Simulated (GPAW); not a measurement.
CdS (Hawleyite), treated twice.

The structure is cubic, space group F-43m (No. 216). The conventional cell has a = 5.833 Å, b = 5.833 Å, c = 5.833 Å, α = 90.00°, β = 90.00°, γ = 90.00°. Cd has 4 S at 2.53 Å nearest. Nearest to S lie 4 Cd at 2.53 Å. Farther neighbours and most contacts between anions are not listed.

```
Cd S
1.0
     0.00000    2.91650    2.91650
     2.91650    0.00000    2.91650
     2.91650    2.91650    0.00000
Cd S
1 1
Direct
  0.00000 0.00000 0.00000
  0.25000 0.25000 0.25000
```

The cell and positions come from the Crystallography Open Database and are kept as given unless a step says otherwise.

The first (GPAW, one-shot HSE06 on LDA, PAW, 6×6×6 mesh, static) moved the gap on the mesh from 0.85 eV to 2.06 eV.

What gap does the second give (GPAW, G0W0 on LDA, extrapolated in the cutoff, PAW, 6×6×6 mesh, screening to 300 eV, Godby-Needs plasmon pole)?

1.98 eV, that is −0.08 eV from the first. The hybrid holds a fixed share of exchange, while G0W0 computes the screening of this system.

These stock PAW sets were not made for GW.

In the G0W0, extrapolated in the cutoff run levels were corrected at 1 k point alone, so a gap called «on the mesh» is the least over those, and an edge elsewhere would be missed.

Wall times in the study that this comes from, which may hold more runs than are used here (GPAW, CdS, 2 atoms, cutoff 450 eV), all on 4 MPI ranks of Arm Neoverse V2, shared host:

| run | level | k-mesh | bands | screening cutoff | frequencies | wall time |
| --- | --- | --- | --- | --- | --- | --- |
| SCF | LDA | 8×8×8 | – | – | – | 4.3 s |
| states at fixed density | LDA | 6×6×6 | 595 | – | – | 10 s |
| hybrid levels | HSE06 on LDA | 6×6×6 | – | – | – | 3 s |
| G0W0 | LDA | 6×6×6 | – | 300 eV | plasmon pole | 49 min |

Each time is that of one step. Some steps read the files of earlier runs, which need not all be listed here.

[Paths, hosts, dates, memory and timing lines, banners, echoed tables and standing remarks are left out of the program output.]

[Logs are printed without paths, hosts, clocks, repeated set-up lines and the standing remarks that a program may print on its own settings, such as how far it seeks lower states.]

[Runs of the session that timed out or met a known fault of the program may be left out.]

[Hosts, paths, dates, database ids (printed as entryN), source tags and the programs' standing remarks are cut or masked in the printed files.]
